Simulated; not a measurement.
# Mg2Si (Fm-3m): the PBE gap against the wavefunction cutoff

How far can the wavefunction cutoff be lowered for the gap of Mg2Si (Fm-3m)?

Calculated with an electronic-structure code; DFT, PBE, plane waves, PAW; PAW set soft_1.

Most raw output is cut from this account.

## (1) The structure

Symmetry: Fm-3m, No. 225, cubic system. Conventional cell: a = 6.350 Å, b = 6.350 Å, c = 6.350 Å, α = 90.00°, β = 90.00°, γ = 90.00°. Mg has 4 Si at 2.75 Å nearest. Si has 8 Mg at 2.75 Å nearest. Farther neighbours are not listed.

Structure file:

```cif
data_structure
_symmetry_space_group_name_H-M 'P 1'
_symmetry_Int_Tables_number 1
_cell_length_a 4.4901
_cell_length_b 4.4901
_cell_length_c 4.4901
_cell_angle_alpha 60.000
_cell_angle_beta 60.000
_cell_angle_gamma 60.000
_cell_volume 64.01
loop_
_atom_site_label
_atom_site_type_symbol
_atom_site_fract_x
_atom_site_fract_y
_atom_site_fract_z
_atom_site_occupancy
Mg1 Mg 0.25000 0.25000 0.25000 1
Mg2 Mg 0.75000 0.75000 0.75000 1
Si3 Si 0.00000 0.00000 0.00000 1
```

The cell and positions come from the Crystallography Open Database and are kept as given unless a step says otherwise.

## (2) Wavefunction cutoff: 190 eV

The input, input.yaml:

```yaml
crystal:
  lattice:
    - [0.0, 3.175, 3.175]
    - [3.175, 0.0, 3.175]
    - [3.175, 3.175, 0.0]
  atoms:
    - { symbol: Mg, position: [0.25, 0.25, 0.25] }
    - { symbol: Mg, position: [0.75, 0.75, 0.75] }
    - { symbol: Si, position: [0.0, 0.0, 0.0] }
kpoints:
  mp_grid: { grid: [6, 6, 6] }
  band_path:
    path:
      - [0.0, 0.0, 0.0]
      - [0.5, 0.0, 0.5]
      - [0.625, 0.25, 0.625]
      - [0.375, 0.375, 0.75]
      - [0.5, 0.5, 0.5]
      - [0.5, 0.25, 0.75]
    npoints: 1
hamiltonian:
  xc: pbe
  pseudopotentials: { kind: paw, paw: { folder: soft_1 } }
scf:
  occupations: { method: fermi_dirac, width: 0.02 }
  n_extra_bands: 5
  max_iter: 80
output:
  eigenvalues: true
basis:
  ecutwfc: 190.0
```

Command:

```console
$ dft run input.yaml --threads 3 --pin off --max-ram 92160MiB --backend cuda --events-out ev --progress --plain --runs-dir out --devices 1 --max-vram 13GiB
```

Run time: 7.4 s. Hardware: 1 × NVIDIA H100 80GB HBM3 (shared by 6 runs) with 3 threads of AMD EPYC 7R13 (Zen 3), shared host; peak memory 0.85 GiB.

This step gave:

| Quantity | Value |
| --- | --- |
| gap | 0.1756 eV |
| valence top at | Γ |
| conduction bottom at | X |
| least direct gap | 1.835 eV |

The gap is indirect, with the least direct gap 1.66 eV higher.

## (3) Wavefunction cutoff: 290 eV

Changes to input.yaml since step 2:

```diff
@@ -24,3 +24,3 @@
 scf:
-  occupations: { method: fermi_dirac, width: 0.02 }
+  occupations: { method: fixed }
   n_extra_bands: 5
@@ -30,2 +30,2 @@
 basis:
-  ecutwfc: 190.0
+  ecutwfc: 290.0
```

The job ended after 6 s (1 × NVIDIA H100 80GB HBM3 (shared by 6 runs) with 3 threads; peak memory 0.85 GiB; 2.6 s of CPU time).

This step gave:

* gap: 0.2040 eV
* valence top at: Γ
* conduction bottom at: X
* least direct gap: 1.879 eV

The gap is 0.204 eV, +0.028 eV from the run before at this level.

## (4) Wavefunction cutoff: 420 eV (the default)

input.yaml, the sections that differ from step 3:

```yaml
kpoints:
  mp_grid: { grid: [6, 6, 6] }
  band_path:
    path:
      - [[0.0, 0.0, 0.0], [0.5, 0.0, 0.5], [0.625, 0.25, 0.625]]
      - [[0.375, 0.375, 0.75], [0.0, 0.0, 0.0], [0.5, 0.5, 0.5], [0.5, 0.25, 0.75], [0.5, 0.0, 0.5]]
    npoints: 10
scf:
  occupations: { method: fermi_dirac, width: 0.02 }
  n_extra_bands: 5
output:
  eigenvalues: true
  write_density: true
  write_potential: true
  elf: true
  volumetric_format: npy
# crystal, hamiltonian: as in step 3
# basis: removed
```

Wall time 7 s (1 × NVIDIA H100 80GB HBM3 (shared by 6 runs) with 3 threads); peak memory 0.87 GiB.

Numbers from this step:

* gap: 0.2040 eV
* valence top at: Γ
* conduction bottom at: X
* least direct gap: 1.878 eV

The gap is 0.204 eV, as in the run before at this level.

## (5) Wavefunction cutoff: 630 eV

input.yaml, the sections that differ from step 4:

```yaml
kpoints:
  mp_grid: { grid: [6, 6, 6] }
  band_path:
    path:
      - [0.0, 0.0, 0.0]
      - [0.5, 0.0, 0.5]
      - [0.625, 0.25, 0.625]
      - [0.375, 0.375, 0.75]
      - [0.5, 0.5, 0.5]
      - [0.5, 0.25, 0.75]
    npoints: 1
scf:
  occupations: { method: fixed }
  n_extra_bands: 5
  max_iter: 80
output:
  eigenvalues: true
basis:
  ecutwfc: 630.0
# crystal, hamiltonian: as in step 4
```

Run time: 5.9 s. Hardware: 1 × NVIDIA H100 80GB HBM3 (shared by 6 runs) with 3 threads; peak memory 0.88 GiB.

This step gave:

```
gap                  : 0.2040 eV
valence top at       : Γ
conduction bottom at : X
least direct gap     : 1.878 eV
```

The gap is 0.204 eV, as in the run before at this level.

## (6) The series

Differences are against the last row; a negative gap means that bands overlap, and a run with a band path holds that path's time. Times are wall times on 1 × NVIDIA H100 80GB HBM3 (shared by 6 runs) with 3 threads of AMD EPYC 7R13 (Zen 3), shared host, good to a factor of about two.

| wavefunction cutoff | gap (eV) | direct gap (eV) | gap error (eV) | energy error (meV/atom) | irreducible k | time |
| --- | --- | --- | --- | --- | --- | --- |
| 190 eV | 0.176 | 1.835 | −0.028 | +2229.3 | 16 | 7.4 s |
| 290 eV | 0.204 | 1.879 | +0.000 | +33.1 | 16 | 6 s |
| 420 eV | 0.204 | 1.878 | +0.000 | +0.4 | 16 | 7 s |
| 630 eV | 0.204 | 1.878 | +0.000 | +0.0 | 16 | 5.9 s |

## (7) Outcome

* 190 eV: 0.176 eV
* 290 eV: 0.204 eV
* 420 eV: 0.204 eV
* 630 eV: 0.204 eV

What this shows: The gap holds to 0.02 eV from 290 eV on. At 190 eV the gap is off by −0.028 eV and the energy by +2229 meV/atom.

[Paths, hosts, dates, memory and timing lines, banners, echoed tables and standing remarks are left out of the program output.]

[Logs are printed without paths, hosts, clocks, repeated set-up lines and the standing remarks that a program may print on its own settings, such as how far it seeks lower states.]

[Runs of the session that timed out or met a known fault of the program may be left out.]

[Cells called generated may have been cut or substituted from an entry of the Crystallography Open Database or the Materials Project.]

[Hosts, paths, dates, database ids (printed as entryN), source tags and the programs' standing remarks are cut or masked in the printed files.]
